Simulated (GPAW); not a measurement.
## How AlN absorbs and reflects light

Aim: the dielectric function of AlN, and the optical constants that follow from it.

Program: GPAW 26.7.0. Level of theory: DFT, LDA, plane-wave PAW (GPAW data sets), scalar-relativistic, RPA, optical limit. Results are calculated unless marked as measured.

## (1) Starting point

Symmetry: Fm-3m, No. 225, cubic system. The conventional cell has a = 3.956 Å, b = 3.956 Å, c = 3.956 Å, α = 90.00°, β = 90.00°, γ = 90.00°. Nearest to Al lie 6 N at 1.98 Å. Nearest to N lie 6 Al at 1.98 Å. Farther neighbours and most contacts between anions are not listed.

Coordinates:

```cif
data_structure
_symmetry_space_group_name_H-M 'Fm-3m'
_symmetry_Int_Tables_number 225
_cell_length_a 3.9560
_cell_length_b 3.9560
_cell_length_c 3.9560
_cell_angle_alpha 90.000
_cell_angle_beta 90.000
_cell_angle_gamma 90.000
_cell_volume 61.91
loop_
_atom_site_label
_atom_site_type_symbol
_atom_site_symmetry_multiplicity
_atom_site_Wyckoff_symbol
_atom_site_fract_x
_atom_site_fract_y
_atom_site_fract_z
_atom_site_occupancy
Al1 Al 4 a 0.00000 0.00000 0.00000 1
N1 N 4 b 0.50000 0.00000 0.00000 1
```

## (2) Ground state

First the ground state: is it a metal or has it a gap?

This step: DFT, LDA, plane-wave PAW (GPAW data sets), scalar-relativistic, ground state (GPAW 26.7.0).

gs.py

```python
from ase import Atoms
from ase.dft.bandgap import bandgap
from gpaw import GPAW, PW, FermiDirac

atoms = Atoms(['Al', 'N'],
              cell=[[0.000000000000, 1.978000000000, 1.978000000000],
                    [1.978000000000, 0.000000000000, 1.978000000000],
                    [1.978000000000, 1.978000000000, 0.000000000000]],
              scaled_positions=[[0.000000000000, 0.000000000000, 0.000000000000],
                                [0.500000000000, 0.500000000000, 0.500000000000]],
              pbc=[True, True, True])
atoms.calc = GPAW(mode=PW(400), xc='LDA', kpts={'size': (10, 10, 10), 'gamma': True},
                  occupations=FermiDirac(0.05), maxiter=150, txt='gs.txt')
print('energy (eV)', atoms.get_potential_energy())
print('Fermi level (eV)', atoms.calc.get_fermi_level())
print('valence electrons', atoms.calc.get_number_of_electrons())
print('gap (eV)', bandgap(atoms.calc, output=None)[0])
print('direct gap (eV)', bandgap(atoms.calc, direct=True, output=None)[0])
atoms.calc.write('gs.gpw')
```

Run with:

```
> OMP_NUM_THREADS=1 python gs.py
```

Numbers of over 12 decimals in the logs are rounded to 6 here.

The log of the run:

```text
__  _  _
 | _ |_)|_||  |
 |__||  | ||/\| - 26.7.0

Versions:
  Python: 3.12.14
  ASE:    3.29.0
  Numpy:  2.5.5
  Scipy:  1.18.1
  Libxc:  7.0.0

Input parameters:
  mode=PW(ecut=400.0),
  kpts=MonkhorstPack(size=(10, 10, 10), gamma=True),
  maxiter=150,
  occupations=Occupations(name='fermi-dirac', width=0.05, fixmagmom=False),
  xc=XC(name='LDA')

Diagonalizing LCAO Hamiltonian
Converting LCAO to pw mode

              N

       Al

Atoms  # Å, Bohr magnetons
|   | symbol |        x |        y |        z |    initial magnetic moments |
| 0 |     Al | 0.000000 | 0.000000 | 0.000000 | ( 0.0000,  0.0000,  0.0000) |
| 1 |      N | 1.978000 | 1.978000 | 1.978000 | ( 0.0000,  0.0000,  0.0000) |

Unit cell  # Å
| periodic |        x |        y |        z |  lengths |    angles |
|      yes | 0.000000 | 1.978000 | 1.978000 | 2.797314 | 60.000000 |
|      yes | 1.978000 | 0.000000 | 1.978000 | 2.797314 | 60.000000 |
|      yes | 1.978000 | 1.978000 | 0.000000 | 2.797314 | 60.000000 |

Number of symmetries: 48
Symmetry operations  # r_c * U_cc + t_c -> r_c
|    | kind |            matrix            |
|  0 |  σ   |  1, 0, 0,  1, 0,-1,  1,-1, 0 |
|  1 |  C2  |  1, 0, 0,  1,-1, 0,  1, 0,-1 |
|  2 |  E   |  1, 0, 0,  0, 1, 0,  0, 0, 1 |
|  3 |  σ   |  1, 0, 0,  0, 0, 1,  0, 1, 0 |
|  4 |  C4  |  1, 0,-1,  1, 0, 0,  1,-1, 0 |
|  5 |  S6  |  1, 0,-1,  1,-1, 0,  1, 0, 0 |
|  6 |  σ   |  1, 0,-1,  0, 1,-1,  0, 0,-1 |
|  7 |  C3  |  1, 0,-1,  0, 0,-1,  0, 1,-1 |
|  8 |  S6  |  1,-1, 0,  1, 0, 0,  1, 0,-1 |
|  9 |  C4  |  1,-1, 0,  1, 0,-1,  1, 0, 0 |
| 10 |  C3  |  1,-1, 0,  0,-1, 1,  0,-1, 0 |
| 11 |  σ   |  1,-1, 0,  0,-1, 0,  0,-1, 1 |
| 12 |  σ   |  0, 1, 0,  1, 0, 0,  0, 0, 1 |
| 13 |  C4  |  0, 1, 0,  0, 1,-1, -1, 1, 0 |
| 14 |  C3  |  0, 1, 0,  0, 0, 1,  1, 0, 0 |
| 15 |  S6  |  0, 1, 0, -1, 1, 0,  0, 1,-1 |
| 16 |  C2  |  0, 1,-1,  1, 0,-1,  0, 0,-1 |
| 17 |  σ   |  0, 1,-1,  0, 1, 0, -1, 1, 0 |
| 18 |  S4  |  0, 1,-1,  0, 0,-1,  1, 0,-1 |
| 19 |  C4  |  0, 1,-1, -1, 1, 0,  0, 1, 0 |
| 20 |  C3  |  0, 0, 1,  1, 0, 0,  0, 1, 0 |
| 21 |  σ   |  0, 0, 1,  0, 1, 0,  1, 0, 0 |
| 22 |  S6  |  0, 0, 1,  0,-1, 1, -1, 0, 1 |
| 23 |  C4  |  0, 0, 1, -1, 0, 1,  0,-1, 1 |
| 24 |  S4  |  0, 0,-1,  1, 0,-1,  0, 1,-1 |
| 25 |  C3  |  0, 0,-1,  0, 1,-1,  1, 0,-1 |
| 26 |  C2  |  0, 0,-1,  0,-1, 0, -1, 0, 0 |
| 27 |  S6  |  0, 0,-1, -1, 0, 0,  0,-1, 0 |
| 28 |  S4  |  0,-1, 1,  1,-1, 0,  0,-1, 0 |
| 29 |  C4  |  0,-1, 1,  0, 0, 1, -1, 0, 1 |
| 30 |  C2  |  0,-1, 1,  0,-1, 0,  1,-1, 0 |
| 31 |  σ   |  0,-1, 1, -1, 0, 1,  0, 0, 1 |
| 32 |  C3  |  0,-1, 0,  1,-1, 0,  0,-1, 1 |
| 33 |  S6  |  0,-1, 0,  0, 0,-1, -1, 0, 0 |
| 34 |  S4  |  0,-1, 0,  0,-1, 1,  1,-1, 0 |
| 35 |  C2  |  0,-1, 0, -1, 0, 0,  0, 0,-1 |
| 36 |  C2  | -1, 1, 0,  0, 1, 0,  0, 1,-1 |
| 37 |  S6  | -1, 1, 0,  0, 1,-1,  0, 1, 0 |
| 38 |  S4  | -1, 1, 0, -1, 0, 1, -1, 0, 0 |
| 39 |  C3  | -1, 1, 0, -1, 0, 0, -1, 0, 1 |
| 40 |  S6  | -1, 0, 1,  0, 0, 1,  0,-1, 1 |
| 41 |  C2  | -1, 0, 1,  0,-1, 1,  0, 0, 1 |
| 42 |  C3  | -1, 0, 1, -1, 1, 0, -1, 0, 0 |
| 43 |  S4  | -1, 0, 1, -1, 0, 0, -1, 1, 0 |
| 44 |  C2  | -1, 0, 0,  0, 0,-1,  0,-1, 0 |
| 45 |  i   | -1, 0, 0,  0,-1, 0,  0, 0,-1 |
| 46 |  σ   | -1, 0, 0, -1, 1, 0, -1, 0, 1 |
| 47 |  C2  | -1, 0, 0, -1, 0, 1, -1, 1, 0 |

BZ-sampling:
  Number of BZ points: 1000
  Number of IBZ points: 47

  Monkhorst-Pack size: [10, 10, 10]
  Monkhorst-Pack shift: [0.05, 0.05, 0.05]

K-points  # in reciprocal-cell coordinates
|     |                                coordinates |     weight |
|   0 | (  0.00000000,   0.00000000,   0.00000000) | 0.00100000 |
|   1 | (  0.10000000,   0.10000000,   0.00000000) | 0.00600000 |
|   2 | (  0.10000000,   0.10000000,   0.10000000) | 0.00800000 |
|   3 | (  0.20000000,   0.10000000,   0.10000000) | 0.01200000 |
|   4 | (  0.20000000,   0.20000000,   0.00000000) | 0.00600000 |
|   5 | (  0.20000000,   0.20000000,   0.10000000) | 0.02400000 |
|   6 | (  0.20000000,   0.20000000,   0.20000000) | 0.00800000 |
|   7 | (  0.30000000,   0.20000000,   0.10000000) | 0.02400000 |
|   8 | (  0.30000000,   0.20000000,   0.20000000) | 0.02400000 |
|   9 | (  0.30000000,   0.30000000,   0.00000000) | 0.00600000 |
| ... |                                            |            |
|  46 | (  0.50000000,   0.50000000,   0.50000000) | 0.00400000 |

Plane wave coefficients: 292
Cutoff: 400.0 eV

Spin-components: 1 (collinear spins)
Bands:           8
Projectors:      10
Spin-degeneracy: 2
Datatype:        complex128

Parallelization:
  kpt:    1
  domain: 1
  band:   1

Density:
  Valence electrons: 8.0
  Components: 1
  Grid points: [14 14 14]
  Charge: 0.0  # |e|

Potential:
  Grid points: [14 14 14]

species:
  Al:
    name:    Aluminium
    id:
    Z:       13.0
    valence: 3
    core:    10
    charge:  0.0  # [|e|]
    compensation charges:
      type: gauss
      rc: 0.34  # [Å]
      lmax: 2
    cutoffs:
      filter: 1.91  # [Å]
      core: 2.36  # [Å]
    projectors
    | kind |    occ | energy [eV] | rcut [Å] |
    |   3s |  2.000 |      -7.830 |    1.085 |
    |   3p |  1.000 |      -2.783 |    1.085 |
    |    s |        |      19.382 |    1.085 |
    |    p |        |      24.428 |    1.085 |
    |    d |        |       0.000 |    1.085 |

    Using partial waves for Al as LCAO basis

  N:
    name:    Nitrogen
    id:
    Z:       7.0
    valence: 5
    core:    2
    charge:  0.0  # [|e|]
    compensation charges:
      type: gauss
      rc: 0.18  # [Å]
      lmax: 2
    cutoffs:
      filter: 1.11  # [Å]
      core: 0.96  # [Å]
    projectors
    | kind |    occ | energy [eV] | rcut [Å] |
    |   2s |  2.000 |     -18.420 |    0.603 |
    |   2p |  3.000 |      -7.237 |    0.529 |
    |    s |        |       8.791 |    0.603 |
    |    p |        |      19.974 |    0.529 |
    |    d |        |       0.000 |    0.577 |

    Using partial waves for N as LCAO basis

Reference energy: -8049.295751  # eV

eigensolver:
  PPCG
  Converge bands: occupied
  niter=2

density mixing:
  MSR1-Mixer
  Pratt-step length: 0.05
  Maximum mixing coefficient: 0.75
  Old densities: 10
  SVD Regularization: 0.005
  Good broyden scale: 1.0
  Trust region scale: 1.0
  Backstep threshold: 4.0
  History deletion threshold: 6.0
  Fourier metric: weight=20.0, sigma=0.015

occupation numbers:
  Fermi-Dirac:
    width: 0.0500  # eV

poisson solver:
  ecut: 3200.0  # eV

xc functional:
  name: None

convergence criteria:
- Maximum [total energy] change in last 3 cyles: 0.0005 eV / valence electron
- Maximum integral of absolute [dens]ity change: 0.0001 electrons / valence electron
- Maximum integral of absolute [eigenst]ate change: 4e-08 eV^2 / valence electron
maximum number of iterations: 150

SCF iterations
|iter     |      energy | eigst |  dens |
|iter:   1||  -15.263676 | -0.11 |       |
|iter:   2||  -15.018917 | -2.31 | -0.68 |
|iter:   3||  -14.168759 | -0.91 | -0.72 |
|iter:   4||  -14.163322 | -3.43 | -1.36 |
|iter:   5||  -14.162755 | -4.04 | -1.73 |
|iter:   6||  -14.162773c| -6.01 | -3.02 |
|iter:   7||  -14.162776c| -6.94 | -3.41 |
|iter:   8||  -14.162776c| -8.15c| -5.14c|

Converged in 8 steps
SCF loop duration: 1.746 s (0.218 s/step)
Energy contributions relative to reference atoms: (reference = -8049.295751)

Energy contributions:
  Kinetic:          12.844652
  Coulomb:          -6.248648
  Zero:             -0.065459
  External:          0.000000
  Xc:              -20.693321
  Entropy:          -0.000000
  Spinorbit:         0.000000
  ----------------------------
  Free energy:     -14.162776
  Extrapolated:    -14.162776

dipole moment: (-6.744142, -6.744142, -6.744142)  # |e|*Ang

Fermi level: 12.098
Eigenvalues  # (at kpt = [0.000, 0.000, 0.000])
| band index |      eig [eV] | occ [0-2] |
|          0 |        -7.652 |     2.000 |
|          1 |        10.759 |     2.000 |
|          2 |        10.759 |     2.000 |
|          3 |        10.759 |     2.000 |
|          4 |        17.042 |     0.000 |
|          5 |        30.420 |     0.000 |
|          6 |        30.420 |     0.000 |
|          7 |        30.420 |     0.000 |

Gap: 4.903 eV
Transition (v -> c):
  (s=0, k=0, n=3, [0.00, 0.00, 0.00]) -> (s=0, k=41, n=4, [0.50, 0.50, 0.00])
Direct/indirect transitions are different
Direct gap: 6.283 eV
Transition at: (s=0, k=0, n=3, [0.00, 0.00, 0.00])

--- standard output ---
energy (eV) -14.162776
Fermi level (eV) 12.098095
valence electrons 8.0
gap (eV) 4.902510
direct gap (eV) 6.283445
```

Run time: 3.1 s. Hardware: 1 thread of Arm Neoverse V2, shared host; peak memory 0.12 GiB.

Read-outs, printed or worked out from the files:

```
energy                 : -14.16 eV
Fermi energy           : 12.10 eV
gap on the k-mesh      : 4.903 eV
direct gap on the mesh : 6.283 eV
electrons              : 8
```

There is a gap, 4.90 eV on this mesh (points off the mesh can give less), so no carriers' term is needed.

## (3) Bands for the response

At the fixed density, many empty bands are solved on the mesh of the response, since the spectrum sums over them.

This step: DFT, LDA, plane-wave PAW (GPAW data sets), scalar-relativistic, bands at fixed density (GPAW 26.7.0).

nscf.py

```python
from ase.dft.bandgap import bandgap
from gpaw import GPAW, FermiDirac

calc = GPAW('gs.gpw').fixed_density(kpts={'size': (16, 16, 16), 'gamma': True}, nbands=21, convergence={'bands': 15},
                                    occupations=FermiDirac(0.001), txt='nscf.txt')
print('gap (eV)', bandgap(calc, output=None)[0])
print('direct gap (eV)', bandgap(calc, direct=True, output=None)[0])
print('top band over the Fermi level (eV)', min(calc.get_eigenvalues(kpt=k)[14] for k in range(len(calc.get_ibz_k_points()))) - calc.get_fermi_level())
calc.write('full.gpw', mode='all')
```

Run with:

```
> OMP_NUM_THREADS=1 python nscf.py
```

The log of the run:

```text
Diagonalizing LCAO Hamiltonian
Converting LCAO to pw mode
convergence criteria:
- Maximum integral of absolute [eigenst]ate change: 4e-08 eV^2 / valence electron
maximum number of iterations: 150

SCF iterations
|iter     |      energy | eigst |  dens |
|iter:   1||             | +2.86 |       |
|iter:   2||             | +0.96 |       |
|iter:   3||             | -1.61 |       |
|iter:   4||             | -3.63 |       |
|iter:   5||             | -5.96 |       |
|iter:   6||             | -7.37 |       |
|iter:   7||             | -8.40c|       |
SCF steps: 7
  __  _  _
 | _ |_)|_||  |
 |__||  | ||/\| - 26.7.0

Versions:
  Python: 3.12.14
  ASE:    3.29.0
  Numpy:  2.5.5
  Scipy:  1.18.1
  Libxc:  7.0.0

Input parameters:
  mode=PW(ecut=400.0),
  convergence={'bands': 15},
  gpts=array([14, 14, 14]),
  kpts=MonkhorstPack(size=(16, 16, 16), gamma=True),
  maxiter=150,
  nbands=21,
  occupations=Occupations(name='fermi-dirac', width=0.001, fixmagmom=False),
  parallel={},
  xc=XC(name='LDA')

--- standard output ---
gap (eV) 4.902510
direct gap (eV) 6.283445
top band over the Fermi level (eV) 29.308900
```

It took 12 s on 1 thread; peak memory 0.14 GiB.

## (4) Dielectric function, RPA

Transitions between filled and empty bands, summed over the zone, give the optical response, so mesh, band count and broadening shape it.

The induced potential is part of this response.

This step: DFT, LDA, plane-wave PAW (GPAW data sets), scalar-relativistic, RPA, optical limit (GPAW 26.7.0).

df.py

```python
from gpaw.response.df import DielectricFunction

df = DielectricFunction('full.gpw', frequencies={'type': 'nonlinear', 'domega0': 0.03, 'omega2': 8},
                        ecut=80,
                        eta=0.2,
                        nbands=15,
                        txt='df.txt')
for direction in ['x']:
    df.get_dielectric_function(xc='RPA', direction=direction, filename=f'df_{direction}.csv')
```

Run with:

```
> OMP_NUM_THREADS=1 python df.py
```

The log of the run:

```text
Using integrator: PointIntegrator
NonLinearFrequencyDescriptor(from 0.000 to 55.235 eV, 478 points)
Nonperiodic BCs:  [False False False]
Using integrator: PointIntegrator
NonLinearFrequencyDescriptor(from 0.000 to 55.235 eV, 478 points)
Nonperiodic BCs:  [False False False]

Calculating chi0 body with:
    Ground state adapter containing:
    Number of spins: 1
    Number of kpoints: 4096
    Number of irreducible kpoints: 145
    Number of completely occupied states: 4
    Number of partially occupied states: 4

    Linear response parametrization:
    q_c: [0.0, 0.0, 0.0]
    Number of frequency points: 478
    Planewave cutoff: 80.0
    Number of bands: 15
    Number of planewaves: 27
    Broadening (eta): 0.2

Integrating chi0 body.

Symmetries of q_c:
    Direct symmetries (Uq -> q): 48
    Indirect symmetries (TUq -> q): 0
In total 48 allowed symmetries.

145 groups of equivalent kpoints. 96.4599609375% reduction.

Integral kind: spectral function

Calculating chi0 optical extensions with:
    Ground state adapter containing:
    Number of spins: 1
    Number of kpoints: 4096
    Number of irreducible kpoints: 145
    Number of completely occupied states: 4
    Number of partially occupied states: 4

    Linear response parametrization:
    Number of frequency points: 478
    Planewave cutoff: 80.0
    Number of bands: 15
    Number of planewaves: 27
    Broadening (eta): 0.2
Integrating chi0 head and wings.

Symmetries of q_c:
    Direct symmetries (Uq -> q): 48
    Indirect symmetries (TUq -> q): 0
In total 48 allowed symmetries.

145 groups of equivalent kpoints. 96.4599609375% reduction.

Integral kind: spectral function wings
```

Elapsed: 3.3 s, on 1 thread; peak memory 0.21 GiB.

Read-outs, printed or worked out from the files:

```
electronic dielectric constant ε∞, mean over x, y and z (by symmetry where fewer were run) : 4.905
main peak of Im epsilon, first axis                                                        : 9.519 eV
```

(Part 1 of 2 ends here.)

[Machine, clock and banner lines and Python warnings are left out of the logs.]

[Logs are printed without paths, hosts, clocks, repeated set-up lines and the standing remarks that a program may print on its own settings, such as how far it seeks lower states.]

[Hosts, paths, dates, database ids (printed as entryN), source tags and the programs' standing remarks are cut or masked in the printed files.]
